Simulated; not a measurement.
# SrCuO2: parallel and opposed starts

Aim: find out whether SrCuO2 carries moments, and which collinear order costs least.

Program: an electronic-structure code. Level of theory: PBE with U = 6 eV on Cu d; plane-wave spin-polarised DFT, collinear, default PAW files, self-consistent single point. Results are calculated unless marked as measured.

## (1) The starting structure

The structure is orthorhombic, space group Cmcm (No. 63). Conventional cell: a = 3.565 Å, b = 16.326 Å, c = 3.921 Å, α = 90.00°, β = 90.00°, γ = 90.00°. Nearest to Sr lie 7 O at 2.50 to 2.65 Å. Cu has 4 O at 1.89 to 1.96 Å nearest. Nearest to O lie 3 Cu at 1.89 to 1.96 Å and 2 Sr at 2.57 Å. Nearest to O lie 1 Cu at 1.91 Å and 5 Sr at 2.50 to 2.65 Å. Farther neighbours and most contacts between anions are not listed.

## (2) Run 1 (ferro ++)

The first start has every moment pointing the same way.

The input, input.yaml:

```yaml
crystal:
  lattice:
    - [1.7825, -8.162995, 0.0]
    - [1.7825, 8.162995, 0.0]
    - [0.0, 0.0, 3.921]
  atoms:
    - { symbol: Sr, position: [0.6686, 0.3314, 0.25] }
    - { symbol: Sr, position: [0.3314, 0.6686, 0.75] }
    - { symbol: Cu, position: [0.939, 0.061, 0.25], spin: 1.0 }
    - { symbol: Cu, position: [0.061, 0.939, 0.75], spin: 1.0 }
    - { symbol: O, position: [0.055, 0.945, 0.25] }
    - { symbol: O, position: [0.945, 0.055, 0.75] }
    - { symbol: O, position: [0.822, 0.178, 0.25] }
    - { symbol: O, position: [0.178, 0.822, 0.75] }
magnetization:
  spin_polarized: true
kpoints:
  mp_grid: { grid: [8, 8, 6] }
hamiltonian:
  xc: pbe
  hubbard: { sites: [{ species: Cu, l: d, u_eff: 6.0 }] }
scf:
  occupations: { method: fermi_dirac, width: 0.1 }
checkpoint:
  write: ground.run
  compress: false
  write_wavefunctions: false
  write_every: 100000
```

Launch:

```console
$ dft run input.yaml --threads 4 --pin off --max-ram 8192MiB --backend cpu --events-out ev --progress --plain --runs-dir out
```

Numbers of over 12 decimals in the logs are rounded to 6 here.

The log of the run:

```text
basis.fft_grid_basis auto: the FFT boxes are laid along the combinations [[1, 1, 0], [0, 1, 0], [0, 0, 1]] of the cell's own vectors, 3.565, 8.355 and 3.921 Å long. The dense box has 24×60×27 points. Along the cell's own vectors, as sized, it would have 60×60×27, 2.50 times as many. Of the 8 symmetry operations that the crystal satisfies within crystal.symmetry.tolerance (time reversal apart; of a slab, those that ke [...]
Sr: projections on atomic orbitals take those of the free atom [Ar 3d10] 4s2 4p6 5s2, of charge +0.00 (hamiltonian.pseudopotentials.projection_atoms); the dataset's partial waves leave at most 2.8e-6 of an orbital's norm unspanned inside its sphere
Cu: projections on atomic orbitals take those of the free atom [Ne] 3s2 3p6 3d10 4s1, of charge +0.00 (hamiltonian.pseudopotentials.projection_atoms); the dataset's partial waves leave at most 2.0e-6 of an orbital's norm unspanned inside its sphere
O: projections on atomic orbitals take those of the free atom [He] 2s2 2p4, of charge +0.00 (hamiltonian.pseudopotentials.projection_atoms); the dataset's partial waves leave at most 1.9e-8 of an orbital's norm unspanned inside its sphere
Engine: dft, aarch64-unknown-linux-gnu
Pseudopotentials: kind: paw
Pseudopotential: Sr, paw, valence charge 10, recommended cutoff 420 eV (normal), Sr.paw
Pseudopotential: Cu, paw, valence charge 19, recommended cutoff 420 eV (normal), Cu.paw
Pseudopotential: O, paw, valence charge 6, recommended cutoff 420 eV (normal), O.paw
Functional definition: PBE
  parameter kappa = 0.804
  parameter beta = 0.066725
  exchange = pbe_x(kappa = kappa, mu = beta*pi^2/3)
  correlation = pbe_c(beta = beta)
Crystal: 8 atoms, lattice volume = 114.105 Å³
Basis set: ecut = 420 eV, 2227 PW (Γ), FFT grids on a1+a2, a2, a3
Bands: 51, of which v1, the nominal top of the filled ones, is band 41 counted from 1 (40 counted from 0)
Symmetry: 8 space group operations
Space group: Cmcm (ITA 63), of the structure as read, at distance tolerance 4.9e-5 Å
Magnetic group: BNS 63.457 (UNI 555), of the structure as read, at distance tolerance 4.9e-5 Å
k-points: 84 of 384
Non-local potential: Sr, projectors of the file, l = 0: 3, l = 1: 2, l = 2: 2
Non-local potential: Cu, projectors of the file, l = 0: 3, l = 1: 2, l = 2: 3, l = 3: 1
Non-local potential: O, projectors of the file, l = 0: 2, l = 1: 2, l = 2: 1
PAW form: soft (Blöchl's): semilocal exchange-correlation on the pseudo side does not see the compensation charge
PAW one-centre angular grid: Sr, 110 points (default); XC on 64 Gauss nodes
PAW one-centre angular grid: Cu, 590 points (default); XC on 64 Gauss nodes
PAW one-centre angular grid: O, 110 points (default); XC on 64 Gauss nodes
Initial density: superposition of atomic densities (chi_scale 0.1, normalization cell, long waves kept (reshape's long-wave potential 0.45 eV rms))
Starting moments: Σ|m| = 2 μB on 2 of 8 sites
Initial wavefunctions: pseudopotential atomic-orbital guess
Functional: x = pbe(κ = 0.804, μ = 0.219515), c = pbe(β = 0.066725)
SCF iter   1: F=—  HF=-22612.768400 eV  |F-HF|=—  |Δ(HF+E_count)|=         —  Δρ=7.96e-2 (↑7.96e-2 ↓4.93e-2)  dr2=2.03e1  dr2_m=2.39e0  M=0.433 μB ∫|m|=0.610 μB  β_m=0.30  ethr=3.10e-3  ⟨swp⟩=9.0  Hψ=41951  notcnv=0
preconditioner: auto → Kerker (q_TF=auto, 2.582 Å⁻¹)  [metal: Δε(μ)=0.020 eV  Ē_g=11.920 eV  σ=0.100 eV  W_gap=0.05  n_scr=32 (ndim 8)  ℏωp=27.4 eV  f_vac=0.000  D(μ)=2.30/eV (n_scr^D=14)]
spin=Collinear: Kerker preconditioning applied to the charge; magnetization (m = ρ↑ − ρ↓) channel mixes plain (no charge-response kernel on spin).
SCF iter   2: F=—  HF=-22611.659121 eV  |F-HF|=—  |Δ(HF+E_count)|=    1.11e0  Δρ=4.86e-2 (↑4.86e-2 ↓3.64e-2)  dr2=9.24e0  dr2_m=1.33e0  M=0.424 μB ∫|m|=0.548 μB  β_m=0.30  ethr=3.10e-3  ⟨swp⟩=2.9  Hψ=14904  notcnv=0  defer=242
SCF iter   3: F=—  HF=-22610.825808 eV  |F-HF|=—  |Δ(HF+E_count)|=   8.33e-1  Δρ=3.30e-2 (↑3.30e-2 ↓2.27e-2)  dr2=4.53e0  dr2_m=6.33e-1  M=0.482 μB ∫|m|=0.574 μB  β_m=0.30  ethr=3.10e-3  ⟨swp⟩=3.9  Hψ=14768  notcnv=0  defer=255
SCF iter   4: F=—  HF=-22609.915316 eV  |F-HF|=—  |Δ(HF+E_count)|=   9.10e-1  Δρ=2.94e-2 (↑1.60e-2 ↓2.94e-2)  dr2=1.28e0  dr2_m=4.20e-1  M=0.419 μB ∫|m|=0.490 μB  β_m=0.30  ethr=3.10e-3  ⟨swp⟩=3.4  Hψ=16756  notcnv=0  defer=476
SCF iter   5: F=—  HF=-22609.816932 eV  |F-HF|=—  |Δ(HF+E_count)|=   9.84e-2  Δρ=2.14e-2 (↑1.36e-2 ↓2.14e-2)  dr2=7.45e-1  dr2_m=2.39e-1  M=0.393 μB ∫|m|=0.454 μB  β_m=0.30  ethr=1.57e-3  ⟨swp⟩=2.4  Hψ=9636  notcnv=0  defer=531
SCF iter   6: F=—  HF=-22609.794486 eV  |F-HF|=—  |Δ(HF+E_count)|=   2.24e-2  Δρ=1.45e-2 (↑1.12e-2 ↓1.45e-2)  dr2=2.58e-1  dr2_m=1.57e-1  M=0.340 μB ∫|m|=0.396 μB  β_m=0.30  ethr=9.09e-4  ⟨swp⟩=3.2  Hψ=14063  notcnv=0  defer=664
SCF iter   7: F=—  HF=-22609.689060 eV  |F-HF|=—  |Δ(HF+E_count)|=   1.05e-1  Δρ=1.09e-2 (↑1.09e-2 ↓9.83e-3)  dr2=6.31e-2  dr2_m=9.81e-2  M=0.306 μB ∫|m|=0.355 μB  β_m=0.30  ethr=3.15e-4  ⟨swp⟩=2.8  Hψ=11313  notcnv=0  defer=652
SCF iter   8: F=—  HF=-22609.722856 eV  |F-HF|=—  |Δ(HF+E_count)|=   3.38e-2  Δρ=1.03e-2 (↑1.03e-2 ↓5.72e-3)  dr2=3.78e-2  dr2_m=5.79e-2  M=0.283 μB ∫|m|=0.329 μB  β_m=0.30  ethr=7.69e-5  ⟨swp⟩=2.1  Hψ=13352  notcnv=0  defer=639
Mixer restart at iter 8: flushing history
spin-set hold released at iteration 8 (site moments contracting): the magnetisation degrees of freedom join the quasi-Newton model from the next iteration; the mixer history was flushed
SCF iter   9: F=—  HF=-22609.741182 eV  |F-HF|=—  |Δ(HF+E_count)|=   1.83e-2  Δρ=8.27e-3 (↑8.27e-3 ↓4.67e-3)  dr2=2.24e-2  dr2_m=3.90e-2  M=0.254 μB ∫|m|=0.297 μB  β_m=0.59  ethr=4.60e-5  ⟨swp⟩=1.1  Hψ=7977  notcnv=0  defer=639
[...]
SCF iter  15: F=—  HF=-22609.788168 eV  |F-HF|=—  |Δ(HF+E_count)|=   2.78e-5  Δρ=1.97e-4 (↑1.92e-4 ↓1.97e-4)  dr2=3.31e-4  dr2_m=1.66e-6  M=-0.000 μB ∫|m|=0.001 μB  β_m=0.86  ethr=3.87e-7  ⟨swp⟩=2.0  Hψ=12318  notcnv=0  defer=644
SCF iter  16: F=—  HF=-22609.788115 eV  |F-HF|=—  |Δ(HF+E_count)|=   5.30e-5  Δρ=5.07e-5 (↑5.07e-5 ↓3.87e-5)  dr2=4.89e-5  dr2_m=6.80e-7  M=-0.001 μB ∫|m|=0.002 μB  β_m=0.93  ethr=3.87e-7  ⟨swp⟩=1.9  Hψ=9752  notcnv=0  defer=644
SCF iter  17: F=—  HF=-22609.788100 eV  |F-HF|=—  |Δ(HF+E_count)|=   1.46e-5  Δρ=6.06e-5 (↑6.06e-5 ↓2.47e-5)  dr2=1.43e-5  dr2_m=6.23e-7  M=-0.001 μB ∫|m|=0.001 μB  β_m=0.96  ethr=5.97e-8  ⟨swp⟩=2.4  Hψ=10984  notcnv=0  defer=644
SCF iter  18: F=—  HF=-22609.788099 eV  |F-HF|=—  |Δ(HF+E_count)|=   1.24e-6  Δρ=2.96e-5 (↑1.89e-5 ↓2.96e-5)  dr2=3.74e-6  dr2_m=1.06e-7  M=-0.000 μB ∫|m|=0.000 μB  β_m=0.98  ethr=1.75e-8  ⟨swp⟩=2.1  Hψ=11320  notcnv=0  defer=644
SCF iter  19: F=—  HF=-22609.788099 eV  |F-HF|=—  |Δ(HF+E_count)|=   7.94e-8  Δρ=1.43e-5 (↑1.43e-5 ↓8.51e-6)  dr2=8.53e-7  dr2_m=2.31e-8  M=-0.000 μB ∫|m|=0.000 μB  β_m=0.99  ethr=4.57e-9  ⟨swp⟩=2.0  Hψ=10985  notcnv=0  defer=644
iter 20 did not close the SCF: its close was put off for a magnetic moment that had not settled (scf_convergence_deferred on its scf_iter line)
SCF iter  20: F=-22609.788100 eV  HF=-22609.788100 eV  |F-HF|=7.25e-9  |Δ(HF+E_count)|=   3.18e-7  Δρ=2.28e-6 (↑2.05e-6 ↓2.28e-6)  dr2=2.85e-8  dr2_m=1.10e-9  M=-0.000 μB ∫|m|=0.000 μB  β_m=1.00  ethr=1.22e-10  ⟨swp⟩=1.8  Hψ=22637  notcnv=0
iter 21 did not close the SCF: its close was put off for a magnetic moment that had not settled (scf_convergence_deferred on its scf_iter line)
SCF iter  21: F=-22609.788100 eV  HF=-22609.788100 eV  |F-HF|=2.08e-9  |Δ(HF+E_count)|=   2.66e-8  Δρ=1.16e-6 (↑9.74e-7 ↓1.16e-6)  dr2=4.35e-9  dr2_m=4.41e-10  M=0.000 μB ∫|m|=0.000 μB  β_m=1.00  ethr=3.48e-11  ⟨swp⟩=1.0  Hψ=24039  notcnv=0
SCF iter  22: F=-22609.788100 eV  HF=-22609.788100 eV  |F-HF|=4.13e-9  |Δ(HF+E_count)|=   3.70e-9  Δρ=1.37e-6 (↑1.26e-6 ↓1.37e-6)  dr2=4.76e-9  dr2_m=5.44e-11  M=-0.000 μB ∫|m|=0.000 μB  ethr=5.30e-12  ⟨swp⟩=1.0  Hψ=24101  notcnv=0
SCF 1 converged in 22 iterations: F = -22609.788100 eV  dr2 = 4.76e-9
  greatest PAW one-centre occupation: 1.000 electrons in one spin orbital (limit 2), on the Cu atom at site 3 (counted from 0), in its partial waves of l = 0
WARN: the starting moments were not kept: the SCF closed with an absolute magnetisation of 7.7e-6 μB, where they sum to 2 μB in size (2 sites). That is at most 0.1 of that sum. Measured as dr2_m measures the in/out step, that magnetisation stands 1.2e-11 eV from none, at or under the dr2_threshold of 1.0e-7 eV: it is no larger than a step whose dr2_m would equal this threshold. The system may hold no moment; this SCF [...]
SCF converged after 22 iterations
Magnetization: -0.0000 μB (41.0000 up, 41.0000 down)
Absolute magnetization: 0.0000 μB (∫|ρ↑−ρ↓|, with the PAW one-centre terms)
Spin contamination: 0.0000 ħ² per cell (⟨S²⟩ above its minimum at these occupations)
Per-site moments (μB) at R_I (Å): [(9.361872892257854e-8, 1.033068), (9.361872884838257e-8, 1.033068), (-1.0447494723594192e-7, 0.781199), (-1.0447494727333185e-7, 0.781199), (-1.4229911786841629e-6, 0.781199), (-1.422991178787772e-6, 0.781199), (-6.557631316979558e-7, 0.787933), (-6.557631317149513e-7, 0.787933)]
Free energy (F): -22609.788100 eV
Harris-Foulkes:  -22609.788100 eV  (|F-HF|=4.13e-9)
Internal energy: -22609.760468 eV  (E = F + TS)
E sigma→0 (E₀):  -22609.774284 eV
Entropy (-TS):   -0.027631 eV (-3.454 meV/atom)
Fermi energy:    9.508827 eV
--- Per-component energies (eV) ---
  E_band       = -1118.798199
  E_kinetic    = 1791.410604
  E_local      = -15041.380039  (includes V_loc(G=0)·N_el)
  E_nonlocal   = 1385.929923
  E_hartree    = 6432.733211
  E_xc         = -822.392686
  E_vxc        = -933.779575  (∫ρ·V_xc dr)
  E_hubbard    = 2.334383  (on-site DFT+U / exact-exchange correction)
  E_vhub       = -52.502601  (the Hubbard potential's part of the band-sum identity)
  E_paw        = -9350.636755  (= ΣΔE_a)
  E_vpaw       = -1133.962097  (= ΣTr[D̂ρ^β])
  E_aug_tail   = 0.010381  (compensation charges beyond the density's cutoff)
  E_ewald      = -7007.769491
  E_smearing   = -0.027631  (= −TS)
  E_closure    = 0.000000  (closes the sum)
  Σ components = -22609.788100   (vs F -22609.788100, Δ=0.00e0)
Occupation matrices written to <dir>
```

Wall time 24 s (4 threads of Arm Neoverse V2, shared host); peak memory 1 GiB; 90 s of CPU time.

The site moment vanishes on all atoms.

The run ends non-magnetic by the rule used here (no moment over 0.15 μB; the largest is 0.000).

## (3) Order 2, typed as antiferro q=(0,0,1/2) +−+−

Wavevectors q are in fractions of the reciprocal vectors of the first cell as typed.

Now an order with opposed moments, at the same cutoff and smearing.

The cell is doubled to 16 atoms to hold this order.

The input, input.yaml:

```yaml
crystal:
  lattice:
    - [1.7825, -8.162995, 0.0]
    - [1.7825, 8.162995, 0.0]
    - [0.0, 0.0, 7.842]
  atoms:
    - { symbol: Sr, position: [0.6686, 0.3314, 0.125] }
    - { symbol: Sr, position: [0.6686, 0.3314, 0.625] }
    - { symbol: Sr, position: [0.3314, 0.6686, 0.375] }
    - { symbol: Sr, position: [0.3314, 0.6686, 0.875] }
    - { symbol: Cu, position: [0.939, 0.061, 0.125], spin: 1.0 }
    - { symbol: Cu, position: [0.939, 0.061, 0.625], spin: -1.0 }
    - { symbol: Cu, position: [0.061, 0.939, 0.375], spin: 1.0 }
    - { symbol: Cu, position: [0.061, 0.939, 0.875], spin: -1.0 }
    - { symbol: O, position: [0.055, 0.945, 0.125] }
    - { symbol: O, position: [0.055, 0.945, 0.625] }
    - { symbol: O, position: [0.945, 0.055, 0.375] }
    - { symbol: O, position: [0.945, 0.055, 0.875] }
    - { symbol: O, position: [0.822, 0.178, 0.125] }
    - { symbol: O, position: [0.822, 0.178, 0.625] }
    - { symbol: O, position: [0.178, 0.822, 0.375] }
    - { symbol: O, position: [0.178, 0.822, 0.875] }
magnetization:
  spin_polarized: true
kpoints:
  mp_grid: { grid: [8, 8, 3] }
hamiltonian:
  xc: pbe
  hubbard: { sites: [{ species: Cu, l: d, u_eff: 6.0 }] }
scf:
  occupations: { method: fermi_dirac, width: 0.1 }
checkpoint:
  write: ground.run
  compress: false
  write_wavefunctions: false
  write_every: 100000
output:
  write_density: true
  write_potential: true
  elf: true
  volumetric_format: npy
```

The log of the run:

```text
[...]
Crystal: 16 atoms, lattice volume = 228.211 Å³
Basis set: ecut = 420 eV, 4421 PW (Γ), FFT grids on a1+a2, a2, a3
Bands: 101, of which v1, the nominal top of the filled ones, is band 82 counted from 1 (81 counted from 0)
Symmetry: 4 space group operations
[...]
k-points: 57 of 192
[...]
Starting moments: Σ|m| = 4 μB on 4 of 16 sites
Starting magnetic order: antiferromagnet; a translation exchanges its spin sublattices: spin-degenerate at every k-point
[...]
SCF iter   1: F=—  HF=-45225.753748 eV  |F-HF|=—  |Δ(HF+E_count)|=         —  Δρ=6.06e-2 (↑6.06e-2 ↓6.06e-2)  dr2=3.95e1  dr2_m=3.35e0  M=0.000 μB ∫|m|=1.897 μB  β_m=0.30  ethr=3.10e-3  ⟨swp⟩=8.5  Hψ=28511  notcnv=0  defer=51
[...]
SCF iter   2: F=—  HF=-45223.686694 eV  |F-HF|=—  |Δ(HF+E_count)|=    2.07e0  Δρ=3.56e-2 (↑3.56e-2 ↓3.56e-2)  dr2=1.88e1  dr2_m=1.40e0  M=0.000 μB ∫|m|=2.127 μB  β_m=0.30  ethr=3.10e-3  ⟨swp⟩=2.9  Hψ=10138  notcnv=0  defer=235
[...]
spin=Collinear: Resta preconditioning applied to the charge; magnetization (m = ρ↑ − ρ↓) channel mixes plain (no charge-response kernel on spin).
SCF iter   3: F=—  HF=-45221.512593 eV  |F-HF|=—  |Δ(HF+E_count)|=    2.17e0  Δρ=2.01e-2 (↑2.01e-2 ↓2.01e-2)  dr2=7.23e0  dr2_m=5.12e-1  M=0.000 μB ∫|m|=2.365 μB  β_m=0.30  ethr=3.10e-3  ⟨swp⟩=4.1  Hψ=10771  notcnv=0  defer=277
[...]
SCF iter  23: F=-45220.107756 eV  HF=-45220.107756 eV  |F-HF|=4.44e-10  |Δ(HF+E_count)|=   3.67e-9  Δρ=4.05e-7 (↑4.05e-7 ↓4.05e-7)  dr2=1.21e-9  dr2_m=1.37e-10  M=0.000 μB ∫|m|=2.995 μB  ethr=4.95e-11  ⟨swp⟩=1.0  Hψ=14694  notcnv=0
SCF 1 converged in 23 iterations: F = -45220.107756 eV  dr2 = 1.21e-9
[...]
SCF converged after 23 iterations
Magnetization: 0.0000 μB (82.0000 up, 82.0000 down)
Absolute magnetization: 2.9586 μB (∫|ρ↑−ρ↓|, with the PAW one-centre terms)
[...]
Per-site moments (μB) at R_I (Å): [(0.00407853, 1.033068), (-0.00407853, 1.033068), (0.00407853, 1.033068), (-0.00407853, 1.033068), (0.501052, 0.781199), (-0.501052, 0.781199), (0.501052, 0.781199), (-0.501052, 0.781199), (0.064946, 0.781199), (-0.064946, 0.781199), (0.064946, 0.781199), (-0.064946, 0.781199), (0.062036, 0.787933), (-0.062036, 0.787933), (0.062036, 0.787933), (-0.062036, 0.787933)]
Free energy (F): -45220.107756 eV
[...]
Internal energy: -45220.107131 eV  (E = F + TS)
E sigma→0 (E₀):  -45220.107444 eV
Entropy (-TS):   -0.000625 eV (-0.039 meV/atom)
Fermi energy:    9.607730 eV
[...]
--- Band table (eV; the first three rows and the last of 114) ---
  k-point 0 ↑: bands = [... 78 lower, 8.0873, 8.1099, 8.1370, 8.1885, 10.6193, 10.6842, 11.7064, 12.2776, ... 15 higher]
  k-point 1 ↑: bands = [... 78 lower, 8.0566, 8.1043, 8.4177, 8.5963, 10.4544, 10.5613, 12.1705, 12.6894, ... 15 higher]
  k-point 2 ↑: bands = [... 78 lower, 7.9466, 7.9762, 8.0941, 8.0971, 10.6427, 10.6978, 12.0399, 12.6392, ... 15 higher]
  k-point 56 ↓: bands = [... 78 lower, 7.9071, 8.0162, 8.4848, 8.7375, 10.4535, 10.6691, 12.8870, 12.9486, ... 15 higher]
Occupation matrices written to <dir>
```

It took 49 s on 4 threads; peak memory 2.2 GiB; 3.2 min of CPU time.

Site moment by atom:

```tsv
atom	site moment (μB)
Sr1	0.004
Sr2	-0.004
Sr3	0.004
Sr4	-0.004
Cu5	0.501
Cu6	-0.501
Cu7	0.501
Cu8	-0.501
O9	0.065
O10	-0.065
O11	0.065
O12	-0.065
O13	0.062
O14	-0.062
O15	0.062
O16	-0.062
```

The run ends antiferromagnetic, with moments up to 0.501 μB, 33.2 meV an atom below the first run in free energy.

## (4) Run 3 (antiferro q=(0,1/2,0) +−+−)

The density is converged from the given moments; the state reached depends on that start.

To compare like with like, the orbital state of the lowest run so far is carried over.

This order needs a doubled cell of 16 atoms.

This run holds the same structure in another cell (b 8.355 → 16.711 Å, c 7.842 → 3.921 Å).

The input, input.yaml:

```yaml
crystal:
  lattice:
    - [1.7825, -8.162995, 0.0]
    - [3.565, 16.32599, 0.0]
    - [0.0, 0.0, 3.921]
  atoms:
    - { symbol: Sr, position: [0.6686, 0.1657, 0.25] }
    - { symbol: Sr, position: [0.6686, 0.6657, 0.25] }
    - { symbol: Sr, position: [0.3314, 0.3343, 0.75] }
    - { symbol: Sr, position: [0.3314, 0.8343, 0.75] }
    - { symbol: Cu, position: [0.939, 0.0305, 0.25], spin: 1.0 }
    - { symbol: Cu, position: [0.939, 0.5305, 0.25], spin: -1.0 }
    - { symbol: Cu, position: [0.061, 0.4695, 0.75], spin: 1.0 }
    - { symbol: Cu, position: [0.061, 0.9695, 0.75], spin: -1.0 }
    - { symbol: O, position: [0.055, 0.4725, 0.25] }
    - { symbol: O, position: [0.055, 0.9725, 0.25] }
    - { symbol: O, position: [0.945, 0.0275, 0.75] }
    - { symbol: O, position: [0.945, 0.5275, 0.75] }
    - { symbol: O, position: [0.822, 0.089, 0.25] }
    - { symbol: O, position: [0.822, 0.589, 0.25] }
    - { symbol: O, position: [0.178, 0.411, 0.75] }
    - { symbol: O, position: [0.178, 0.911, 0.75] }
magnetization:
  spin_polarized: true
kpoints:
  mp_grid: { grid: [8, 4, 6] }
hamiltonian:
  xc: pbe
  hubbard:
    occupation_matrices:
      a2_more:
        matrix:
          - [0.9767, 0.0, 0.0001, -0.0048, 0.0]
          - [0.0, 0.998, 0.0, 0.0, 0.0]
          - [0.0001, 0.0, 0.9971, 0.0, 0.0]
          - [-0.0048, 0.0, 0.0, 0.9718, 0.0]
          - [0.0, 0.0, 0.0, 0.0, 0.9975]
      a2_less:
        matrix:
          - [0.6378, 0.0, 0.0006, -0.2087, 0.0]
          - [0.0, 0.998, 0.0, 0.0, 0.0]
          - [0.0006, 0.0, 0.9973, 0.0003, 0.0]
          - [-0.2087, 0.0, 0.0003, 0.845, 0.0]
          - [0.0, 0.0, 0.0, 0.0, 0.9975]
      a3_more:
        matrix:
          - [0.9767, 0.0, 0.0001, -0.0048, 0.0]
          - [0.0, 0.998, 0.0, 0.0, 0.0]
          - [0.0001, 0.0, 0.9971, 0.0, 0.0]
          - [-0.0048, 0.0, 0.0, 0.9718, 0.0]
          - [0.0, 0.0, 0.0, 0.0, 0.9975]
      a3_less:
        matrix:
          - [0.6378, 0.0, 0.0006, -0.2087, 0.0]
          - [0.0, 0.998, 0.0, 0.0, 0.0]
          - [0.0006, 0.0, 0.9973, 0.0003, 0.0]
          - [-0.2087, 0.0, 0.0003, 0.845, 0.0]
          - [0.0, 0.0, 0.0, 0.0, 0.9975]
    sites:
      - { site: 4, l: d, u_eff: 6.0, starting_ns: [{ spin: up, occupation_matrix: a2_more }, { spin: down, occupation_matrix: a2_less }] }
      - { site: 5, l: d, u_eff: 6.0, starting_ns: [{ spin: up, occupation_matrix: a2_less }, { spin: down, occupation_matrix: a2_more }] }
      - { site: 6, l: d, u_eff: 6.0, starting_ns: [{ spin: up, occupation_matrix: a3_more }, { spin: down, occupation_matrix: a3_less }] }
      - { site: 7, l: d, u_eff: 6.0, starting_ns: [{ spin: up, occupation_matrix: a3_less }, { spin: down, occupation_matrix: a3_more }] }
scf:
  occupations: { method: fermi_dirac, width: 0.1 }
  lower_state_search: "off"
checkpoint:
  write: ground.run
  compress: false
  write_wavefunctions: false
  write_every: 100000
```

The log of the run:

```text
[...]
--- Specified on-site occupations, and those of the state reported ---
  electrons in the specified blocks: 37.6668 specified, 37.8087 found
  site 5 (l=d) ↑: largest change of an orbital's occupation 0.0597; electrons 4.4756 specified, 4.5341 found; spectral distance 0.0593
[...]
site 4 (l=d) ↓: largest change of an orbital's occupation 0.0597; electrons 4.4756 specified, 4.5341 found; spectral distance 0.0593
[...]
Occupation matrices written to <dir>
[key lines of the parts left out:]
SCF converged after 20 iterations
Magnetization: 0.0000 μB (82.0000 up, 82.0000 down)
Free energy (F): -45219.459629 eV
Fermi energy:    9.475110 eV
```

It took 67 s on 4 threads; peak memory 3.2 GiB.

Site moment by atom:

```tsv
atom	site moment (μB)
Sr1	0.002
Sr2	-0.002
Sr3	0.002
Sr4	-0.002
Cu5	0.417
Cu6	-0.417
Cu7	0.417
Cu8	-0.417
O9	0.058
O10	-0.058
O11	0.058
O12	-0.058
O13	0.053
O14	-0.053
O15	0.053
O16	-0.053
```

The run ends antiferromagnetic, with moments up to 0.417 μB, 7.29 meV an atom above the first run in free energy.

(Part 1 of 2 ends here.)

[Logs and program files are shortened in this print: banners, set-up blocks, solver, clock and traceback lines can be left out without a mark of their own.]

[Logs are printed without paths, hosts, clocks, repeated set-up lines and the standing remarks that a program may print on its own settings, such as how far it seeks lower states.]

[Hosts, paths, dates, database ids (printed as entryN), source tags and the programs' standing remarks are cut or masked in the printed files.]

[Where a cell is said to come from a database of computed structures, the database is the Materials Project.]
